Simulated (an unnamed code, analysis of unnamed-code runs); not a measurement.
**Reproducing a measured optical absorption band: F centre in RbCl**

Aim: the optical absorption band of the F centre in RbCl, to be set beside the measurement. Set-up: PBEsol, 64-site cell, PBEsol lattice, 420 eV, k: the zone centre alone. The model is a cell of 64 host atoms with 1 Cl taken out. The excitation energy is a difference of total energies with one electron moved up within one spin channel. A local or semilocal functional is the cheapest first rung.

What was measured. Vertical absorption energy: 1.98 eV at 300 K, by optical absorption, 1 atm, room temperature, additively coloured (K) (“Studies of Color Centers in Alkali Halides (Final Report)”, 1963, William G. Maisch (with K. L. Eckerle and H. Knof)). The calculation is set beside it at the end.

Main program and level: unnamed code; plane-wave PAW DFT, PBEsol; relaxation of all atoms of a defect supercell.

The database entry behind the starting cell differs from later determinations by our own check (about 0.5 % short), so it need not match the best structure at ambient conditions.

## Step 1: Starting point

The cell holds 63 atoms: 32 Rb and 31 Cl. Its edges and angles: a = 13.096 Å, b = 13.096 Å, c = 13.096 Å, α = 90.0°, β = 90.0°, γ = 90.0°. It derives from RbCl (space group Fm-3m). Nearest the centre at fractional (0.250, 0.500, 0.500): Rb28 at 3.27 Å, Rb27 at 3.27 Å, Rb12 at 3.27 Å, Rb19 at 3.27 Å, Rb25 at 3.27 Å, Rb56 at 3.27 Å, Cl31 at 4.63 Å, Cl14 at 4.63 Å.

The host's primitive cell comes from a first run (plane-wave PAW DFT, PBEsol; relaxation of the host's cell and atoms): vectors of 4.630, 4.630 and 4.630 Å. That is 35.09 Å³ an atom. The supercell is built on it.

## Step 2: Relaxation, charge 0

Every later number rests on the structure around the defect, so the atoms are relaxed at the host's lattice first.

relax/input.yaml

```yaml
relax:
  f_tol: 0.02
  max_steps: 80
  escape_saddle: false
crystal:
  lattice:
    - [13.096, 0.0, 0.0]
    - [0.0, 13.096, 0.0]
    - [0.0, 0.0, 13.096]
  atoms:
    - { symbol: Rb, position: [0.0, 0.0, 0.0] }
    - { symbol: Rb, position: [0.0, 0.25, 0.25] }
    - { symbol: Rb, position: [0.25, 0.0, 0.25] }
    - { symbol: Rb, position: [0.25, 0.25, 0.0] }
    - { symbol: Cl, position: [0.0, 0.0, 0.25] }
    - { symbol: Cl, position: [0.0, 0.25, 0.0] }
    - { symbol: Cl, position: [0.25, 0.0, 0.0] }
    - { symbol: Cl, position: [0.25, 0.25, 0.25] }
    - { symbol: Rb, position: [0.0, 0.0, 0.5] }
    - { symbol: Rb, position: [0.0, 0.25, 0.75] }
    - { symbol: Rb, position: [0.25, 0.0, 0.75] }
    - { symbol: Rb, position: [0.25, 0.25, 0.5] }
    - { symbol: Cl, position: [0.0, 0.0, 0.75] }
    - { symbol: Cl, position: [0.0, 0.25, 0.5] }
    - { symbol: Cl, position: [0.25, 0.0, 0.5] }
    - { symbol: Cl, position: [0.25, 0.25, 0.75] }
    - { symbol: Rb, position: [0.0, 0.5, 0.0] }
    - { symbol: Rb, position: [0.0, 0.75, 0.25] }
    - { symbol: Rb, position: [0.25, 0.5, 0.25] }
    - { symbol: Rb, position: [0.25, 0.75, 0.0] }
    - { symbol: Cl, position: [0.0, 0.5, 0.25] }
    - { symbol: Cl, position: [0.0, 0.75, 0.0] }
    - { symbol: Cl, position: [0.25, 0.5, 0.0] }
    - { symbol: Cl, position: [0.25, 0.75, 0.25] }
    - { symbol: Rb, position: [0.0, 0.5, 0.5] }
    - { symbol: Rb, position: [0.0, 0.75, 0.75] }
    - { symbol: Rb, position: [0.25, 0.5, 0.75] }
    - { symbol: Rb, position: [0.25, 0.75, 0.5] }
    - { symbol: Cl, position: [0.0, 0.5, 0.75] }
    - { symbol: Cl, position: [0.0, 0.75, 0.5] }
    - { symbol: Cl, position: [0.25, 0.75, 0.75] }
    - { symbol: Rb, position: [0.5, 0.0, 0.0] }
    - { symbol: Rb, position: [0.5, 0.25, 0.25] }
    - { symbol: Rb, position: [0.75, 0.0, 0.25] }
    - { symbol: Rb, position: [0.75, 0.25, 0.0] }
    - { symbol: Cl, position: [0.5, 0.0, 0.25] }
    - { symbol: Cl, position: [0.5, 0.25, 0.0] }
    - { symbol: Cl, position: [0.75, 0.0, 0.0] }
    - { symbol: Cl, position: [0.75, 0.25, 0.25] }
    - { symbol: Rb, position: [0.5, 0.0, 0.5] }
    - { symbol: Rb, position: [0.5, 0.25, 0.75] }
    - { symbol: Rb, position: [0.75, 0.0, 0.75] }
    - { symbol: Rb, position: [0.75, 0.25, 0.5] }
    - { symbol: Cl, position: [0.5, 0.0, 0.75] }
    - { symbol: Cl, position: [0.5, 0.25, 0.5] }
    - { symbol: Cl, position: [0.75, 0.0, 0.5] }
    - { symbol: Cl, position: [0.75, 0.25, 0.75] }
    - { symbol: Rb, position: [0.5, 0.5, 0.0] }
    - { symbol: Rb, position: [0.5, 0.75, 0.25] }
    - { symbol: Rb, position: [0.75, 0.5, 0.25] }
    - { symbol: Rb, position: [0.75, 0.75, 0.0] }
    - { symbol: Cl, position: [0.5, 0.5, 0.25] }
    - { symbol: Cl, position: [0.5, 0.75, 0.0] }
    - { symbol: Cl, position: [0.75, 0.5, 0.0] }
    - { symbol: Cl, position: [0.75, 0.75, 0.25] }
    - { symbol: Rb, position: [0.5, 0.5, 0.5] }
    - { symbol: Rb, position: [0.5, 0.75, 0.75] }
    - { symbol: Rb, position: [0.75, 0.5, 0.75] }
    - { symbol: Rb, position: [0.75, 0.75, 0.5] }
    - { symbol: Cl, position: [0.5, 0.5, 0.75] }
    - { symbol: Cl, position: [0.5, 0.75, 0.5] }
    - { symbol: Cl, position: [0.75, 0.5, 0.5] }
    - { symbol: Cl, position: [0.75, 0.75, 0.75] }
basis:
  ecutwfc: 420
  xc_grid: 2
hamiltonian:
  xc: pbesol
kpoints:
  mp_grid: { grid: [1, 1, 1] }
magnetization:
  spin_polarized: true
  initial_magnetization: 1
  spin_locking: { lock_magnetization: hard }
scf:
  occupations: { method: fermi_dirac, width: 0.01 }
  max_iter: 120
output:
  forces: true
checkpoint:
  write: "../relax.run"
  compress: false
  write_wavefunctions: true
  write_every: 100000
```

Run with:

```
> dft run input.yaml --threads 2 --pin off --max-ram 3768MiB --backend cpu --events-out ev --progress --plain --runs-dir out
```

Numbers of over 12 decimals in the logs are rounded to 6 here.

The log of the run:

```text
[... repeated set-up lines and file paths are left out, and long positions are rounded to six places ...]
Engine: dft, x86_64-unknown-linux-gnu
Pseudopotentials: kind: paw
Pseudopotential: Rb, paw, valence charge 9, recommended cutoff 420 eV (normal), Rb.paw
Pseudopotential: Cl, paw, valence charge 7, recommended cutoff 420 eV (normal), Cl.paw
Functional definition: PBEsol
  exchange = pbesol_x
  correlation = pbesol_c
Crystal: 63 atoms, lattice volume = 2246.032 Å³
Basis set: ecut = 420 eV, 43819 PW (Γ), exchange–correlation on 180×180×180 points (8 copies of the dense FFT grid, shifted against one another)
Bands: 316, of which v1, the nominal top of the filled ones, is band 253 counted from 1 (252 counted from 0)
Symmetry: 48 space group operations
Space group: Pm-3m (ITA 221), of the structure as read, at distance tolerance 1.3e-4 Å
Magnetic group: BNS 221.92 (UNI 1594), of the structure as read, at distance tolerance 1.3e-4 Å
k-points: 1
Non-local potential: Rb, projectors of the file, l = 0: 3, l = 1: 2, l = 2: 2
Non-local potential: Cl, projectors of the file, l = 0: 2, l = 1: 2, l = 2: 2
PAW form: soft (Blöchl's): semilocal exchange-correlation on the pseudo side does not see the compensation charge
PAW frozen core: Rb, regenerated for the run's functional, and the local potential with it (the file was generated under x = pbe(κ = 0.804, μ = 0.219515), c = pbe(β = 0.066725))
PAW frozen core: Cl, regenerated for the run's functional, and the local potential with it (the file was generated under x = pbe(κ = 0.804, μ = 0.219515), c = pbe(β = 0.066725))
PAW one-centre angular grid: Rb, 110 points (default); XC on 64 Gauss nodes
PAW one-centre angular grid: Cl, 110 points (default); XC on 64 Gauss nodes
Initial density: superposition of atomic densities (chi_scale 0.1, normalization cell, long waves kept (reshape's long-wave potential 0.30 eV rms))
Starting moments: Σ|m| = 1 μB on 63 of 63 sites
Initial wavefunctions: pseudopotential atomic-orbital guess
Functional: x = pbesol(κ = 0.804, μ = 0.123457), c = pbesol(β = 0.046)
SCF iter   1: F=—  HF=-135973.322781 eV  |F-HF|=—  |Δ(HF+E_count)|=         —  Δρ=2.04e-2 (↑2.04e-2 ↓2.04e-2)  dr2=6.88e1  dr2_m=2.55e-2  M=1.000 μB ∫|m|=1.021 μB  β_m=0.30  ethr=3.10e-3  ⟨swp⟩=9.0  Hψ=2636  notcnv=0  defer=30
preconditioner: auto → Resta (q_TF=auto, 2.128 Å⁻¹)  ε∞=2.8  [insulator: Δε(μ)=1.743 eV  Ē_g=12.276 eV  σ=0.010 eV  W_gap=1.00  n_scr=364 (ndim 8)  ℏωp=16.5 eV  f_vac=0.000  D(μ)=0.00/eV (n_scr^D=0)  ε∞_Penn≈2.8]
spin=Collinear: Resta preconditioning applied to the charge; magnetization (m = ρ↑ − ρ↓) channel mixes plain (no charge-response kernel on spin).
SCF iter   2: F=—  HF=-135956.273572 eV  |F-HF|=—  |Δ(HF+E_count)|=    1.70e1  Δρ=1.08e-2 (↑1.07e-2 ↓1.08e-2)  dr2=2.16e1  dr2_m=1.29e-2  M=1.000 μB ∫|m|=1.012 μB  β_m=0.47  ethr=3.10e-3  ⟨swp⟩=4.0  Hψ=1260  notcnv=0  defer=112
SCF iter   3: F=—  HF=-135948.260168 eV  |F-HF|=—  |Δ(HF+E_count)|=    8.01e0  Δρ=2.76e-3 (↑2.70e-3 ↓2.76e-3)  dr2=1.33e0  dr2_m=7.27e-4  M=1.000 μB ∫|m|=1.055 μB  β_m=0.69  ethr=3.10e-3  ⟨swp⟩=3.5  Hψ=1406  notcnv=0  defer=110
SCF iter   4: F=—  HF=-135948.269108 eV  |F-HF|=—  |Δ(HF+E_count)|=   8.94e-3  Δρ=1.10e-3 (↑1.01e-3 ↓1.10e-3)  dr2=1.36e-1  dr2_m=9.66e-5  M=1.000 μB ∫|m|=1.022 μB  β_m=0.79  ethr=2.63e-4  ⟨swp⟩=3.5  Hψ=1041  notcnv=0  defer=110
SCF iter   5: F=—  HF=-135948.349368 eV  |F-HF|=—  |Δ(HF+E_count)|=   8.03e-2  Δρ=2.11e-4 (↑2.00e-4 ↓2.11e-4)  dr2=6.88e-3  dr2_m=1.32e-5  M=1.000 μB ∫|m|=1.022 μB  β_m=0.89  ethr=2.69e-5  ⟨swp⟩=4.0  Hψ=1006  notcnv=0  defer=110
SCF iter   6: F=—  HF=-135948.364364 eV  |F-HF|=—  |Δ(HF+E_count)|=   1.50e-2  Δρ=5.49e-5 (↑5.49e-5 ↓5.19e-5)  dr2=3.69e-4  dr2_m=3.35e-7  M=1.000 μB ∫|m|=1.024 μB  β_m=0.90  ethr=1.36e-6  ⟨swp⟩=3.5  Hψ=1048  notcnv=0  defer=110
SCF iter   7: F=—  HF=-135948.364790 eV  |F-HF|=—  |Δ(HF+E_count)|=   4.27e-4  Δρ=1.68e-5 (↑1.67e-5 ↓1.68e-5)  dr2=3.77e-5  dr2_m=3.05e-8  M=1.000 μB ∫|m|=1.023 μB  β_m=0.91  ethr=7.31e-8  ⟨swp⟩=2.0  Hψ=1034  notcnv=0  defer=110
SCF iter   8: F=-135948.364816 eV  HF=-135948.364819 eV  |F-HF|=3.04e-6  |Δ(HF+E_count)|=   2.93e-5  Δρ=3.43e-6 (↑2.79e-6 ↓3.43e-6)  dr2=9.64e-7  dr2_m=8.73e-9  M=1.000 μB ∫|m|=1.023 μB  ethr=1.98e-9  ⟨swp⟩=4.0  Hψ=1908  notcnv=0
SCF 1 converged in 8 iterations: F = -135948.364816 eV  dr2 = 9.64e-7
  greatest PAW one-centre occupation: 0.974 electrons in one spin orbital (limit 2), on the Rb atom at site 27 (counted from 0), in its partial waves of l = 0
relax step   1: F+E_penalty+E_count = -135948.36481637 eV  Δ(F+E_penalty+E_count) = +0.000e0 eV  max|allowed force component| = 9.504e-2 eV/Å  Δτ_max = 0.0000 Å  (8 SCF iters, dr2 threshold 1.00e-5 eV, accepted)
[... the SCF cycles and remarks between the steps are left out from here to the last step ...]
relax step   2: F+E_penalty+E_count = -135948.38101251 eV  Δ(F+E_penalty+E_count) = -1.620e-2 eV  max|allowed force component| = 1.951e-2 eV/Å  Δτ_max = 0.0431 Å  (7 SCF iters, dr2 threshold 5.65e-7 eV, accepted)
iter 1 solved again at ethr=3.86e-12 eV; its pass at ethr=3.10e-3 eV (dr2=1.95e-8 eV) is discarded
SCF iter   1: F=—  HF=-135948.381013 eV  |F-HF|=—  |Δ(HF+E_count)|=         —  Δρ=3.47e-7 (↑3.47e-7 ↓2.67e-7)  dr2=1.98e-8  dr2_m=3.05e-10  M=1.000 μB ∫|m|=1.024 μB  β_m=0.30  ethr=3.86e-12  ⟨swp⟩=1.5  Hψ=1763  notcnv=0  defer=110
SCF iter   2: F=-135948.381013 eV  HF=-135948.381013 eV  |F-HF|=1.16e-9  |Δ(HF+E_count)|=   2.44e-9  Δρ=2.41e-7 (↑2.41e-7 ↓1.79e-7)  dr2=1.01e-8  dr2_m=1.38e-10  M=1.000 μB ∫|m|=1.024 μB  ethr=3.86e-12  ⟨swp⟩=2.0  Hψ=1081  notcnv=0
SCF 3 converged in 2 iterations: F = -135948.381013 eV  dr2 = 1.01e-8
relax step   3: F+E_penalty+E_count = -135948.38101251 eV  Δ(F+E_penalty+E_count) = -3.725e-9 eV  max|allowed force component| = 1.951e-2 eV/Å  Δτ_max = 0.0000 Å  (2 SCF iters, accepted)
NSCF: frozen V_eff on 1 k-points
the search or the solves at the SCF's close may have found levels that the self-consistency loop had missed (the run counts none). By its estimate they hold under 1e-12 electrons; where the run keeps them, the occupations were computed again with them
the band table was solved once a step of the walk had ended and its energy, with any forces and stress, was formed, with the checks that follow a solve (2810 applications of the Hamiltonian). They found nothing against the state; [...]
SCF converged after 2 iterations
Magnetization: 1.0000 μB (253.0000 up, 252.0000 down)
Absolute magnetization: 1.0255 μB (∫|ρ↑−ρ↓|, with the PAW one-centre terms)
Spin contamination: 0.0003 ħ² per cell (⟨S²⟩ above its minimum at these occupations)
Per-site moments (μB) at R_I (Å): [(0.00023791, 1.350415), (0.000657367, 1.349759), (0.000770508, 1.349975), [... 60 left out ...]
Free energy (F): -135948.381013 eV
Harris-Foulkes:  -135948.381013 eV  (|F-HF|=1.16e-9)
Internal energy: -135948.381013 eV  (E = F + TS)
E sigma→0 (E₀):  -135948.381013 eV
Fermi energy:    5.292320 (↑ 5.580711, ↓ 3.250574) eV
--- Per-component energies (eV) ---
  E_band       = -3376.858853
  E_kinetic    = 11183.399277
  E_local      = -25949.363666  (includes V_loc(G=0)·N_el)
  E_nonlocal   = 6486.434389
  E_hartree    = 7095.863955
  E_xc         = -7443.628309
  E_vxc        = -8151.717939  (∫ρ·V_xc dr)
  E_paw        = -102112.973821  (= ΣΔE_a)
  E_vpaw       = -1137.337794  (= ΣTr[D̂ρ^β])
  E_aug_tail   = 0.002872  (compensation charges beyond the density's cutoff)
  E_ewald      = -25214.504568
  E_core_change = 6.388859  (= ΣΔE_core)
  E_smearing   = -0.000000  (= −TS)
  E_closure    = 0.000000  (closes the sum)
  Σ components = -135948.381013   (vs F -135948.381013, Δ=0.00e0)
--- Forces (eV/Å), atoms counted from 1 ---
  atom   1  Rb    -0.00045087    -0.00000000     0.00000000
  atom   2  Rb     0.00155957     0.00155957     0.00155957
  [... 5 atoms left out ...]
  atom   8  Cl    -0.00000000     0.00313599     0.00313599
  [... 3 atoms left out ...]
  atom  12  Rb    -0.00000000    -0.01951470    -0.00000000
  [... 1 atom left out ...]
  atom  14  Cl     0.00313599     0.00313599     0.00000000
  [... 4 atoms left out ...]
  atom  19  Rb    -0.00000000    -0.00000000    -0.01951470
  [... 5 atoms left out ...]
  atom  25  Rb    -0.01951470     0.00000000    -0.00000000
  [... 1 atom left out ...]
  atom  27  Rb    -0.00000000    -0.00000000     0.01951470
  atom  28  Rb    -0.00000000     0.01951470    -0.00000000
  [... 16 atoms left out ...]
  atom  45  Cl    -0.00313599     0.00313599    -0.00000000
  [... 6 atoms left out ...]
  atom  52  Cl    -0.00313599     0.00000000     0.00313599
  [... 3 atoms left out ...]
  atom  56  Rb     0.01951470     0.00000000     0.00000000
  [... 7 atoms left out ...]
  max |Σ_I F_I| component: 2.30e-17 eV/Å
--- Band table (eV) ---
  k-point 0 ↑: bands = ["-22.9836", "-22.9787", "-22.9787", "-22.9787", [... 308 left out ...] "8.8548", "8.8548", "8.8548", "8.8559"]
  k-point 0 ↓: bands = ["-22.9733", "-22.9684", "-22.9684", "-22.9684", [... 308 left out ...] "8.8682", "8.8780", "8.8780", "8.8780"]
--- Relaxed structure (3 steps of the walk, 3 accepted, 0 SCFs on fresh bases) ---
  F+E_penalty+E_count = -135948.38101251 eV   max|allowed force component| = 1.951e-2 eV/Å
  atoms:
    - { symbol: Rb, position: [-2.0395197061584428e-5, 0, 0] }
    - { symbol: Rb, position: [-0.000142, 0.249858, 0.249858] }
    [... 5 atoms left out ...]
    - { symbol: Cl, position: [0.250000, 0.250291, 0.250291] }
    [... 3 atoms left out ...]
    - { symbol: Rb, position: [0.250000, 0.246708, 0.500000] }
    [... 1 atom left out ...]
    - { symbol: Cl, position: [0.000291, 0.250291, 0.500000] }
    [... 4 atoms left out ...]
    - { symbol: Rb, position: [0.250000, 0.500000, 0.246708] }
    [... 5 atoms left out ...]
    - { symbol: Rb, position: [-0.003292, 0.500000, 0.500000] }
    [... 1 atom left out ...]
    - { symbol: Rb, position: [0.250000, 0.500000, 0.753292] }
    - { symbol: Rb, position: [0.250000, 0.753292, 0.500000] }
    [... 16 atoms left out ...]
    - { symbol: Cl, position: [0.499709, 0.250291, 0.500000] }
    [... 6 atoms left out ...]
    - { symbol: Cl, position: [0.499709, 0.500000, 0.250291] }
    [... 3 atoms left out ...]
    - { symbol: Rb, position: [0.503292, 0.500000, 0.500000] }
    [... 7 atoms left out ...]
```

Wall time 59 s (2 threads of AMD EPYC 9R45, shared host); peak memory 2.6 GiB.

Step by step:

```
step  energy less that of the first step (eV)  largest force component (eV/Å)
   1                                   0.0000                          0.0950
   2                                  -0.0162                          0.0195
   3                                  -0.0162                          0.0195
```

The run keeps the 48 symmetry operations that it works with, so distortions that break them were not tested.

The atoms that moved most (Å):

```
atom      dx      dy      dz  length
Rb28   0.000   0.043   0.000   0.043
Rb27   0.000   0.000   0.043   0.043
Rb56   0.043   0.000   0.000   0.043
Rb25  -0.043   0.000   0.000   0.043
Rb19   0.000   0.000  -0.043   0.043
Rb12   0.000  -0.043   0.000   0.043
 Cl8   0.000   0.004   0.004   0.005
Cl14   0.004   0.004   0.000   0.005
```

Neighbours of the ideal centre at the end:

```
atom  distance (Å)
Rb12         3.317
Rb19         3.317
Rb25         3.317
Rb27         3.317
Rb28         3.317
Rb56         3.317
Cl14         4.625
 Cl8         4.625
Cl21         4.625
Cl31         4.625
Cl29         4.625
Cl24         4.625
Cl30         4.625
Cl52         4.625
Cl45         4.625
Cl16         4.625
```

Numbers from this step:

* free energy: -135948.3810 eV
* total moment: 1 μB
* integral of the absolute spin density: 1.025 μB
* spin contamination: 2.63e-4

The relaxation ends 0.3 meV an atom lower, with a largest force component of 0.020 eV/Å.

(Part 1 of 2 ends here.)

[Logs are printed without paths, hosts, clocks, repeated set-up lines and the standing remarks that a program may print on its own settings, such as how far it seeks lower states.]

[Hosts, paths, dates, database ids (printed as entryN), source tags and the programs' standing remarks are cut or masked in the printed files.]

[For some hosts the program warned that the k-mesh of the response run may be too coarse for force constants and the static dielectric constant; such warnings are not shown here.]
